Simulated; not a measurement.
# V_Cd (−1) in a 54-atom cell of CdS (F-43m)

How does the lattice of CdS (F-43m) respond to V_Cd at charge −1, and which states lie at the filling edge? The model is a cell of 54 host atoms with 1 Cd taken out.

Calculated with an electronic-structure code; plane-wave PAW DFT, r2SCAN; relaxation and single points of a defect supercell at fixed charge in a uniform background.

## Step 1: Set-up

The cell holds 53 atoms: 26 Cd and 27 S. Its edges and angles: a = 12.471 Å, b = 12.471 Å, c = 12.471 Å, α = 60.0°, β = 60.0°, γ = 60.0°. It derives from CdS (space group F-43m). Nearest the centre at fractional (0.667, 0.333, 0.667): S40 at 2.55 Å, S22 at 2.55 Å, S24 at 2.55 Å, S28 at 2.55 Å, Cd50 at 4.16 Å, Cd45 at 4.16 Å, Cd37 at 4.16 Å, Cd5 at 4.16 Å. The cell carries charge −1.

As a file:

```xyz
53
Lattice="0.0000 8.8180 8.8180 8.8180 0.0000 8.8180 8.8180 8.8180 0.0000" Properties=species:S:1:pos:R:3 pbc="T T T"
Cd    0.0000    0.0000    0.0000
S     4.4090    4.4090    4.4090
Cd    2.9393    2.9393    0.0000
S     7.3484    7.3484    4.4090
Cd    5.8787    5.8787    0.0000
S    10.2877   10.2877    4.4090
Cd    2.9393    0.0000    2.9393
S     7.3484    4.4090    7.3484
Cd    5.8787    2.9393    2.9393
S    10.2877    7.3484    7.3484
Cd    8.8180    5.8787    2.9393
S    13.2270   10.2877    7.3484
Cd    5.8787    0.0000    5.8787
S    10.2877    4.4090   10.2877
Cd    8.8180    2.9393    5.8787
S    13.2270    7.3484   10.2877
Cd   11.7574    5.8787    5.8787
S    16.1664   10.2877   10.2877
Cd    0.0000    2.9393    2.9393
S     4.4090    7.3484    7.3484
Cd    2.9393    5.8787    2.9393
S     7.3484   10.2877    7.3484
Cd    5.8787    8.8180    2.9393
S    10.2877   13.2270    7.3484
Cd    2.9393    2.9393    5.8787
S     7.3484    7.3484   10.2877
Cd    5.8787    5.8787    5.8787
S    10.2877   10.2877   10.2877
Cd    8.8180    8.8180    5.8787
S    13.2270   13.2270   10.2877
Cd    5.8787    2.9393    8.8180
S    10.2877    7.3484   13.2270
Cd    8.8180    5.8787    8.8180
S    13.2270   10.2877   13.2270
Cd   11.7574    8.8180    8.8180
S    16.1664   13.2270   13.2270
Cd    0.0000    5.8787    5.8787
S     4.4090   10.2877   10.2877
Cd    2.9393    8.8180    5.8787
S     7.3484   13.2270   10.2877
Cd    5.8787   11.7574    5.8787
S    10.2877   16.1664   10.2877
Cd    2.9393    5.8787    8.8180
S     7.3484   10.2877   13.2270
Cd    5.8787    8.8180    8.8180
S    10.2877   13.2270   13.2270
S    13.2270   16.1664   13.2270
Cd    5.8787    5.8787   11.7574
S    10.2877   10.2877   16.1664
Cd    8.8180    8.8180   11.7574
S    13.2270   13.2270   16.1664
Cd   11.7574   11.7574   11.7574
S    16.1664   16.1664   16.1664
```

Screening for the image-charge correction: ε∞ = 6.49, ε0 = 10.34, computed on the host (DFPT, PBEsol, on the r2SCAN cell), and a cell off the functional's own equilibrium shifts the ionic part.

The cell's shortest repeat is 12.5 Å.

The total moment is held at 1 μB.

## Step 2: Relaxing the atoms, r2SCAN

Each atom starts 0.05 Å or so off its site in a random direction: a symmetric start keeps its symmetry, and would miss off-centre moves and Jahn–Teller distortions. Forces are taken at one point at (¼, ¼, ¼). The cell holds 1 electron more than the neutral one, with a uniform background that keeps it neutral on the whole. The electron count is odd, so at least one spin is unpaired; this run locks the moment at 1 μB.

The input, qm1_M1.relax/input.yaml:

```yaml
crystal:
  lattice:
    - [0.0, 2.93934313, 2.93934313]
    - [2.93934313, 0.0, 2.93934313]
    - [2.93934313, 2.93934313, 0.0]
  atoms:
    - { symbol: Cd, position: [0.0, 0.0, 0.0] }
    - { symbol: S, position: [0.75, 0.75, 0.75] }
  supercell: [3, 3, 3]
  defects: [{ vacancy: 46 }]
total_charge: -1
basis:
  ecutwfc: 500
  xc_grid: 2
hamiltonian:
  xc: r2scan
  pseudopotentials: { kind: paw, paw: { folder: soft_1 } }
kpoints:
  mp_grid: { grid: [1, 1, 1], shift: [0.25, 0.25, 0.25] }
magnetization:
  spin_polarized: true
  initial_magnetization: 1
  spin_locking: { lock_magnetization: hard }
scf:
  occupations: { method: fixed }
  max_iter: 100
output:
  forces: true
  charged_corrections: { epsilon: 6.49, static_epsilon: 10.34 }
relax:
  f_tol: 0.02
  max_steps: 80
  random_displacement: { amplitude: 0.05, seed: 561 }
checkpoint:
  write: "../qm1_M1.relax.run"
  compress: false
  write_wavefunctions: true
  write_every: 100000
```

Run with:

```bash
dft run input.yaml --threads 6 --pin off --max-ram 37683MiB --backend cuda --events-out ev --progress --plain --runs-dir out
```

Numbers of over 12 decimals in the logs are rounded to 6 here.

The program printed:

```text
[... repeated set-up lines and file paths are left out, and long positions are rounded to six places ...]
Warning: This run holds its total moment fixed (magnetization.spin_locking.lock_magnetization: hard) and mixes its density by anderson or broyden (scf.mixing.algorithm, typed or taken by auto). [...]
Engine: dft, x86_64-unknown-linux-gnu
Pseudopotentials: kind: paw
Pseudopotential: Cd, paw, valence charge 20, recommended cutoff 500 eV (meta_gga), soft_1/Cd.paw
Pseudopotential: S, paw, valence charge 6, recommended cutoff 500 eV (meta_gga), soft_1/S.paw
Functional definition: r2SCAN
  parameter k0 = 0.174
  parameter k1 = 0.065
  parameter a1 = 4.9479
  exchange = r2scan_x(k0 = k0, k1 = k1, a1 = a1)
  correlation = r2scan_c
device memory: the entry about to start is reckoned to put 9.6 GiB on a device that reports 62.3 GiB free
GPU FFT provider: cuFFT
GPU libraries: cuBLAS 13.8.2, cuFFT 12.4.0, cuSOLVER 12.3.4
Crystal: 53 atoms, lattice volume = 1371.338 Å³
Basis set: ecut = 500 eV, 34717 PW (Γ), exchange–correlation on 192×192×192 points (8 copies of the dense FFT grid, shifted against one another)
Bands: 411, of which v1, the nominal top of the filled ones, is band 342 counted from 1 (341 counted from 0)
Symmetry: 1 space group operations
k-points: 1
Non-local potential: Cd, projectors of the file, l = 0: 3, l = 1: 2, l = 2: 2, l = 3: 1
Non-local potential: S, projectors of the file, l = 0: 2, l = 1: 2, l = 2: 1
PAW form: soft (Blöchl's): semilocal exchange-correlation on the pseudo side does not see the compensation charge
PAW frozen core: Cd, regenerated for the run's functional (the file was generated under x = pbe(κ = 0.804, μ = 0.219515), c = pbe(β = 0.066725))
PAW frozen core: S, regenerated for the run's functional (the file was generated under x = pbe(κ = 0.804, μ = 0.219515), c = pbe(β = 0.066725))
PAW one-centre angular grid: Cd, 590 points (default); XC on 160 Gauss nodes
PAW one-centre angular grid: S, 302 points (default); XC on 160 Gauss nodes
Initial density: superposition of atomic densities (chi_scale 0.1, normalization cell, long waves kept (reshape's long-wave potential 0.16 eV rms))
Starting moments: Σ|m| = 1 μB on 53 of 53 sites
Initial wavefunctions: pseudopotential atomic-orbital guess
GPU buffer pool allocated for 884736 grid points (all kernels)
GPU transforms: local potential: pruned to the plane-wave sphere, on 90×90×90; band sums: pruned to the plane-wave sphere, on 96×96×96
Functional: x = r2scan, c = r2scan; τ floored in thin density (d = 2e-4 eV/Å³)
iter 1 solved again at ethr=1.42e-3 eV; its pass at ethr=3.10e-3 eV (dr2=9.72e0 eV) is discarded
SCF iter   1: F=—  HF=-239461.131619 eV  |F-HF|=—  |Δ(HF+E_count)|=         —  Δρ=1.47e-2 (↑1.42e-2 ↓1.47e-2)  dr2=9.71e0  dr2_τ=1.35e-1  dr2_m=5.95e-2  M=1.000 μB ∫|m|=1.064 μB  β_m=1.20  ethr=1.42e-3  ⟨swp⟩=1.0  Hψ=3284  notcnv=0  defer=120
preconditioner: auto → Resta (q_TF=auto, 2.429 Å⁻¹)  ε∞=4.3  [insulator: Δε(μ)=0.039 eV  Ē_g=12.110 eV  n_scr=330 (ndim 8)  ℏωp=21.9 eV  f_vac=0.087  ε∞_Penn≈4.3]
spin=Collinear: Resta preconditioning applied to the charge; magnetization (m = ρ↑ − ρ↓) channel mixes plain (no charge-response kernel on spin).
SCF iter   2: F=—  HF=-239461.409790 eV  |F-HF|=—  |Δ(HF+E_count)|=   2.78e-1  Δρ=1.04e-2 (↑1.03e-2 ↓1.04e-2)  dr2=5.12e0  dr2_τ=7.07e-2  dr2_m=5.29e-3  M=1.000 μB ∫|m|=1.209 μB  β_m=1.20  ethr=1.42e-3  ⟨swp⟩=2.0  Hψ=1133  notcnv=0  defer=135  κ⁻¹=1.0e0(r=1)
SCF iter   3: F=—  HF=-239461.707855 eV  |F-HF|=—  |Δ(HF+E_count)|=   2.98e-1  Δρ=4.40e-3 (↑4.28e-3 ↓4.40e-3)  dr2=8.99e-1  dr2_τ=7.94e-3  dr2_m=1.49e-2  M=1.000 μB ∫|m|=1.271 μB  β_m=1.20  ethr=7.49e-4  ⟨swp⟩=2.5  Hψ=1246  notcnv=0  defer=135  κ⁻¹=1.0e-1(r=2)
SCF iter   4: F=—  HF=-239461.948898 eV  |F-HF|=—  |Δ(HF+E_count)|=   2.41e-1  Δρ=6.81e-3 (↑2.25e-3 ↓6.81e-3)  dr2=2.15e0  dr2_τ=1.15e-2  dr2_m=1.24e-1  M=1.000 μB ∫|m|=1.257 μB  β_m=1.20  ethr=1.32e-4  ⟨swp⟩=2.0  Hψ=1239  notcnv=0  defer=135  κ⁻¹=6.0e-2(r=3)
SCF iter   5: F=—  HF=-239461.963744 eV  |F-HF|=—  |Δ(HF+E_count)|=   1.48e-2  Δρ=6.67e-3 (↑2.26e-3 ↓6.67e-3)  dr2=2.11e0  dr2_τ=1.07e-2  dr2_m=1.16e-1  M=1.000 μB ∫|m|=1.256 μB  β_m=1.20  ethr=1.32e-4  ⟨swp⟩=1.0  Hψ=701  notcnv=0  defer=128  κ⁻¹=1.0e-4(r=4)
SCF iter   6: F=—  HF=-239461.878329 eV  |F-HF|=—  |Δ(HF+E_count)|=   8.54e-2  Δρ=3.16e-3 (↑1.67e-3 ↓3.16e-3)  dr2=3.83e-1  dr2_τ=3.34e-3  dr2_m=2.57e-2  M=1.000 μB ∫|m|=1.240 μB  β_m=1.20  ethr=1.32e-4  ⟨swp⟩=3.0  Hψ=1136  notcnv=0  defer=135  κ⁻¹=2.5e-5(r=5)
SCF iter   7: F=—  HF=-239461.920778 eV  |F-HF|=—  |Δ(HF+E_count)|=   4.24e-2  Δρ=3.87e-3 (↑1.21e-3 ↓3.87e-3)  dr2=7.11e-1  dr2_τ=3.57e-3  dr2_m=3.92e-2  M=1.000 μB ∫|m|=1.200 μB  β_m=1.20  ethr=5.61e-5  ⟨swp⟩=2.0  Hψ=1239  notcnv=0  defer=135  κ⁻¹=2.3e-5(r=6)
SCF iter   8: F=—  HF=-239461.926106 eV  |F-HF|=—  |Δ(HF+E_count)|=   5.33e-3  Δρ=3.77e-3 (↑1.17e-3 ↓3.77e-3)  dr2=6.76e-1  dr2_τ=3.48e-3  dr2_m=3.84e-2  M=1.000 μB ∫|m|=1.202 μB  β_m=1.20  ethr=5.61e-5  ⟨swp⟩=2.0  Hψ=915  notcnv=0  defer=127  κ⁻¹=2.1e-5(r=7)
SCF iter   9: F=—  HF=-239461.915461 eV  |F-HF|=—  |Δ(HF+E_count)|=   1.06e-2  Δρ=2.84e-3 (↑1.13e-3 ↓2.84e-3)  dr2=4.02e-1  dr2_τ=2.09e-3  dr2_m=1.97e-2  M=1.000 μB ∫|m|=1.202 μB  β_m=1.20  ethr=5.61e-5  ⟨swp⟩=2.0  Hψ=1132  notcnv=0  defer=132  κ⁻¹=2.0e-5(r=8)
SCF iter  10: F=—  HF=-239461.936998 eV  |F-HF|=—  |Δ(HF+E_count)|=   2.15e-2  Δρ=4.88e-3 (↑6.64e-4 ↓4.88e-3)  dr2=9.27e-1  dr2_τ=5.52e-3  dr2_m=7.82e-2  M=1.000 μB ∫|m|=1.238 μB  β_m=1.20  ethr=5.61e-5  ⟨swp⟩=3.0  Hψ=1136  notcnv=0  defer=135  κ⁻¹=1.7e-5(r=8)
SCF iter  11: F=—  HF=-239461.937467 eV  |F-HF|=—  |Δ(HF+E_count)|=   4.69e-4  Δρ=4.41e-3 (↑4.32e-4 ↓4.41e-3)  dr2=7.65e-1  dr2_τ=4.46e-3  dr2_m=6.11e-2  M=1.000 μB ∫|m|=1.209 μB  β_m=1.20  ethr=5.61e-5  ⟨swp⟩=2.0  Hψ=1235  notcnv=0  defer=135  κ⁻¹=2.5e-5(r=8)
SCF iter  12: F=—  HF=-239461.940303 eV  |F-HF|=—  |Δ(HF+E_count)|=   2.84e-3  Δρ=3.65e-3 (↑4.05e-4 ↓3.65e-3)  dr2=5.41e-1  dr2_τ=3.08e-3  dr2_m=4.07e-2  M=1.000 μB ∫|m|=1.199 μB  β_m=1.20  ethr=5.61e-5  ⟨swp⟩=2.0  Hψ=1131  notcnv=0  defer=127  κ⁻¹=3.9e-5(r=8)
SCF iter  13: F=—  HF=-239461.901420 eV  |F-HF|=—  |Δ(HF+E_count)|=   3.89e-2  Δρ=1.95e-3 (↑3.51e-4 ↓1.95e-3)  dr2=1.54e-1  dr2_τ=9.07e-4  dr2_m=1.18e-2  M=1.000 μB ∫|m|=1.193 μB  β_m=1.20  ethr=5.61e-5  ⟨swp⟩=2.0  Hψ=1240  notcnv=0  defer=134  κ⁻¹=1.3e-4(r=8)
SCF iter  14: F=—  HF=-239461.911929 eV  |F-HF|=—  |Δ(HF+E_count)|=   1.05e-2  Δρ=4.51e-3 (↑2.30e-4 ↓4.51e-3)  dr2=8.69e-1  dr2_τ=4.68e-3  dr2_m=6.40e-2  M=1.000 μB ∫|m|=1.200 μB  β_m=1.20  ethr=2.26e-5  ⟨swp⟩=2.0  Hψ=1134  notcnv=0  defer=135  κ⁻¹=2.0e-4(r=8)
[...]
SCF iter  11: F=—  HF=-239462.576001 eV  |F-HF|=—  |Δ(HF+E_count)|=   2.55e-7  Δρ=1.27e-5 (↑3.21e-6 ↓1.27e-5)  dr2=6.11e-6  dr2_τ=3.69e-8  dr2_m=4.99e-7  M=1.000 μB ∫|m|=1.218 μB  β_m=1.20  ethr=6.91e-10  ⟨swp⟩=2.0  Hψ=1153  notcnv=0  defer=121  κ⁻¹=7.3e-6(r=8)
SCF iter  12: F=—  HF=-239462.576001 eV  |F-HF|=—  |Δ(HF+E_count)|=   2.34e-8  Δρ=7.06e-6 (↑2.09e-6 ↓7.06e-6)  dr2=1.87e-6  dr2_τ=1.15e-8  dr2_m=1.43e-7  M=1.000 μB ∫|m|=1.218 μB  β_m=1.20  ethr=6.91e-10  ⟨swp⟩=2.0  Hψ=1130  notcnv=0  defer=121  κ⁻¹=4.6e-6(r=8)
SCF iter  13: F=—  HF=-239462.576001 eV  |F-HF|=—  |Δ(HF+E_count)|=   2.97e-8  Δρ=2.28e-6 (↑9.26e-7 ↓2.28e-6)  dr2=1.94e-7  dr2_τ=1.32e-9  dr2_m=1.54e-8  M=1.000 μB ∫|m|=1.218 μB  β_m=1.20  ethr=2.74e-10  ⟨swp⟩=2.0  Hψ=1130  notcnv=0  defer=121  κ⁻¹=2.8e-6(r=8)
SCF iter  14: F=—  HF=-239462.576001 eV  |F-HF|=—  |Δ(HF+E_count)|=   2.08e-8  Δρ=2.15e-6 (↑4.61e-7 ↓2.15e-6)  dr2=1.71e-7  dr2_τ=9.63e-10  dr2_m=1.36e-8  M=1.000 μB ∫|m|=1.218 μB  β_m=1.20  ethr=1.46e-11  ⟨swp⟩=3.5  Hψ=1991  notcnv=0  κ⁻¹=1.1e-6(r=8)
SCF iter  15: F=-239462.576001 eV  HF=-239462.576001 eV  |F-HF|=3.32e-9  |Δ(HF+E_count)|=  1.75e-10  Δρ=5.22e-7 (↑2.78e-7 ↓5.22e-7)  dr2=1.04e-8  dr2_τ=7.15e-11  dr2_m=5.60e-10  M=1.000 μB ∫|m|=1.218 μB  ethr=1.46e-11  ⟨swp⟩=2.0  Hψ=1970  notcnv=0
SCF 5 converged in 15 iterations: F = -239462.576001 eV  dr2 = 1.04e-8
relax step   5: F+E_penalty+E_count = -239462.57600141 eV  Δ(F+E_penalty+E_count) = -7.161e-4 eV  max|allowed force component| = 7.952e-3 eV/Å  Δτ_max = 0.0066 Å  (15 SCF iters, accepted)
NSCF: frozen V_eff on 1 k-points
the band table was solved once a step of the walk had ended and its energy, with any forces and stress, was formed, with the checks that follow a solve (4383 applications of the Hamiltonian). They found nothing against the state; [...]
iter 1 solved again at ethr=1.72e-12 eV; its pass at ethr=3.10e-3 eV (dr2=1.17e-8 eV) is discarded
SCF iter   1: F=—  HF=-239462.576001 eV  |F-HF|=—  |Δ(HF+E_count)|=         —  Δρ=5.23e-7 (↑2.77e-7 ↓5.23e-7)  dr2=1.03e-8  dr2_τ=7.12e-11  dr2_m=5.67e-10  M=1.000 μB ∫|m|=1.218 μB  β_m=1.20  ethr=1.72e-12  ⟨swp⟩=2.0  Hψ=2965  notcnv=0
SCF iter   2: F=—  HF=-239462.576001 eV  |F-HF|=—  |Δ(HF+E_count)|=   2.50e-9  Δρ=1.39e-6 (↑2.60e-7 ↓1.39e-6)  dr2=8.39e-8  dr2_τ=2.95e-10  dr2_m=4.72e-9  M=1.000 μB ∫|m|=1.218 μB  β_m=1.20  ethr=1.52e-12  ⟨swp⟩=3.0  Hψ=1507  notcnv=0  κ⁻¹=1.0e0(r=1)
SCF iter   3: F=-239462.576001 eV  HF=-239462.576001 eV  |F-HF|=6.14e-9  |Δ(HF+E_count)|=   1.51e-9  Δρ=5.54e-7 (↑2.31e-7 ↓5.54e-7)  dr2=1.28e-8  dr2_τ=5.78e-11  dr2_m=6.71e-10  M=1.000 μB ∫|m|=1.218 μB  ethr=1.52e-12  ⟨swp⟩=3.0  Hψ=1507  notcnv=0
SCF 6 converged in 3 iterations: F = -239462.576001 eV  dr2 = 1.28e-8
NSCF: frozen V_eff on 1 k-points
the band table was solved once a step of the walk had ended and its energy, with any forces and stress, was formed, with the checks that follow a solve (3269 applications of the Hamiltonian). They found nothing against the state; [...]
SCF converged after 3 iterations
Stability not checked: this state was not tested for a lower state beside it, because the mixer in use, unlike msr1, does not test its closes by its own steps (another_mixer; see scf.mixing.algorithm and scf.lower_state_search)
Magnetization: 1.0000 μB (342.0000 up, 341.0000 down)
Absolute magnetization: 1.2185 μB (∫|ρ↑−ρ↓|, with the PAW one-centre terms)
Spin contamination: 0.0036 ħ² per cell (⟨S²⟩ above its minimum at these occupations)
Per-site moments (μB) at R_I (Å): [(0.000597078, 1.047305), (0.067544, 1.051362), (0.000489131, 1.049484), [... 50 left out ...]
Free energy (F): -239462.576001 eV
Harris-Foulkes:  -239462.576001 eV  (|F-HF|=6.14e-9)
Internal energy: -239462.576001 eV  (E = F + TS)
E sigma→0 (E₀):  -239462.576001 eV
Fermi energy:    6.161030 (↑ 6.093745, ↓ 6.161030) eV
--- Per-component energies (eV) ---
  E_band       = -14262.022554
  E_kinetic    = 14300.975300
  E_local      = -108447.696335  (includes V_loc(G=0)·N_el)
  E_nonlocal   = 4087.468646
  E_hartree    = 49336.995278
  E_xc         = -6131.085326
  E_vxc        = -8038.190409  (∫ρ·V_xc dr)
  E_paw        = -123830.122472  (= ΣΔE_a)
  E_vpaw       = -15339.800056  (= ΣTr[D̂ρ^β])
  E_aug_tail   = 0.000358  (compensation charges beyond the density's cutoff)
  E_vtau       = 501.228500  (kinetic-family band-sum trace: ∫τ·v_τ [+ j·A + Jᵃ·Aᵃ] dr)
  E_ewald      = -68761.463867
  E_core_change = -17.647585  (= ΣΔE_core)
  E_smearing   = -0.000000  (= −TS)
  E_closure    = 0.000000  (closes the sum)
  E_deformation_potential = -12.189919  (in the stress; not in F)
  Σ components = -239462.576001   (vs F -239462.576001, Δ=0.00e0)
--- Forces (eV/Å), atoms counted from 1 ---
  atom   1  Cd    -0.00338773    -0.00026751     0.00249809
  atom   2  S     -0.00392649     0.00124221    -0.00415964
  [... 2 atoms left out ...]
  atom   5  Cd    -0.00413262     0.00590651    -0.00100142
  [... 16 atoms left out ...]
  atom  22  S     -0.00670227    -0.00286057    -0.00051977
  [... 1 atom left out ...]
  atom  24  S     -0.00127872    -0.00041268     0.00002403
  atom  25  Cd     0.00224284     0.00207138     0.00505775
  [... 2 atoms left out ...]
  atom  28  S      0.00001263     0.00016252    -0.00132638
  [... 8 atoms left out ...]
  atom  37  Cd     0.00307507    -0.00360083     0.00146266
  [... 2 atoms left out ...]
  atom  40  S      0.00290487    -0.00034101     0.00336716
  [... 2 atoms left out ...]
  atom  43  Cd    -0.00190905    -0.00322982    -0.00036398
  [... 6 atoms left out ...]
  atom  50  Cd     0.00439558    -0.00307216    -0.00596446
  [... 1 atom left out ...]
  atom  52  Cd     0.00028012    -0.00031129     0.00535895
  [... 1 atom left out ...]
  max |Σ_I F_I| component: 3.63e-3 eV/Å
--- Charged-cell corrections in eV (Makov–Payne, q = -1.000 e, ε = 10.340) ---
  F (periodic)     = -239462.576001  (uncorrected; the corrections below are reported, never added to it)
  E_corr1          = +0.181020  (monopole, q²α_M/2εL)
  F Makov-Payne    = -239462.394982  (F + E_corr1; no measured alignment; for a localised charge, not one spread in a band: unchecked)
  no potential alignment in this run, which stands beside a crystal: run the host's input off dft write-host-input, and read the two finished runs by dft place-levels (neither reads a slab, a wire or a sheet, whose cell leaves a vacuum)
--- Band table (eV) ---
  k-point 0 ↑: bands = ["-98.1765", "-98.1654", "-98.1403", "-98.1286", [... 403 left out ...] "13.6260", "13.6802", "13.6964", "13.7448"]
  k-point 0 ↓: bands = ["-98.1729", "-98.1622", "-98.1391", "-98.1265", [... 403 left out ...] "13.6370", "13.6881", "13.7076", "13.7533"]
--- Relaxed structure (5 steps of the walk, 5 accepted, 0 SCFs on fresh bases) ---
  F+E_penalty+E_count = -239462.57600141 eV   max|allowed force component| = 7.952e-3 eV/Å
  atoms:
    - { symbol: Cd, position: [-0.001046, -3.802578149890792e-5, -0.001175] }
    - { symbol: S, position: [0.249017, 0.251819, 0.248029] }
    [... 2 atoms left out ...]
    - { symbol: Cd, position: [-0.002028, 0.004861, 0.663556] }
    [... 16 atoms left out ...]
    - { symbol: S, position: [0.591292, 0.256124, 0.591078] }
    [... 1 atom left out ...]
    - { symbol: S, position: [0.583616, 0.249305, 0.916895] }
    - { symbol: Cd, position: [0.337709, 0.332765, -0.005386] }
    [... 2 atoms left out ...]
    - { symbol: S, position: [0.588203, 0.569899, 0.587886] }
    [... 8 atoms left out ...]
    - { symbol: Cd, position: [0.664847, 0.003658, -0.002272] }
    [... 2 atoms left out ...]
    - { symbol: S, position: [0.915800, 0.250029, 0.583351] }
    [... 2 atoms left out ...]
    - { symbol: Cd, position: [0.664533, 0.331645, -0.001140] }
    [... 6 atoms left out ...]
    - { symbol: Cd, position: [0.661566, 0.662989, 0.344074] }
    [... 1 atom left out ...]
    - { symbol: Cd, position: [0.662152, 0.664358, 0.662222] }
    [... 1 atom left out ...]
```

Run time: 24 s. Hardware: 1 × NVIDIA H100 80GB HBM3 with 6 threads of AMD EPYC 7R13 (Zen 3), shared host; peak memory 3.3 GiB; 41 s of CPU time.

Relaxation path:

```tsv
step	energy less that of the first step (eV)	largest force component (eV/Å)
1	0.0000	0.8530
2	-0.6050	0.1938
3	-0.6561	0.1256
4	-0.6673	0.0223
5	-0.6680	0.0080
```

The atoms that moved most (Å, from the sites as typed, ahead of the random displacement, the mean shift of all atoms taken out):

```tsv
atom	dx	dy	dz	length
S22	0.126	0.139	0.124	0.224
Cd45	0.095	0.078	-0.076	0.145
Cd29	-0.079	0.070	0.098	0.144
S28	-0.075	0.083	-0.076	0.135
Cd41	0.075	-0.080	0.076	0.134
Cd35	-0.077	0.044	0.072	0.114
Cd52	-0.056	-0.079	-0.061	0.114
Cd50	0.066	0.050	-0.078	0.114
```

The largest force component ends at 0.0080 eV/Å, within the tolerance of 0.02 eV/Å. The energy fell by 0.67 eV, counted from the randomly displaced start.

The atoms nearest to the centre after the run:

```tsv
atom	distance (Å)
S22	2.323
S28	2.409
S40	2.537
S24	2.548
Cd45	4.038
Cd29	4.038
Cd41	4.053
Cd50	4.067
Cd35	4.069
Cd52	4.073
Cd25	4.096
Cd9	4.103
Cd11	4.113
Cd5	4.114
Cd43	4.119
Cd37	4.120
```

(Continued in part 2 of 2.)

[Logs are printed without paths, hosts, clocks, repeated set-up lines and the standing remarks that a program may print on its own settings, such as how far it seeks lower states.]

[Hosts, paths, dates, database ids (printed as entryN), source tags and the programs' standing remarks are cut or masked in the printed files.]

[A defect's name tells the site on which it was built; relaxed atoms can leave that site.]

[For some hosts the program warned that the k-mesh of the response run may be too coarse for force constants and the static dielectric constant; such warnings are not shown here.]
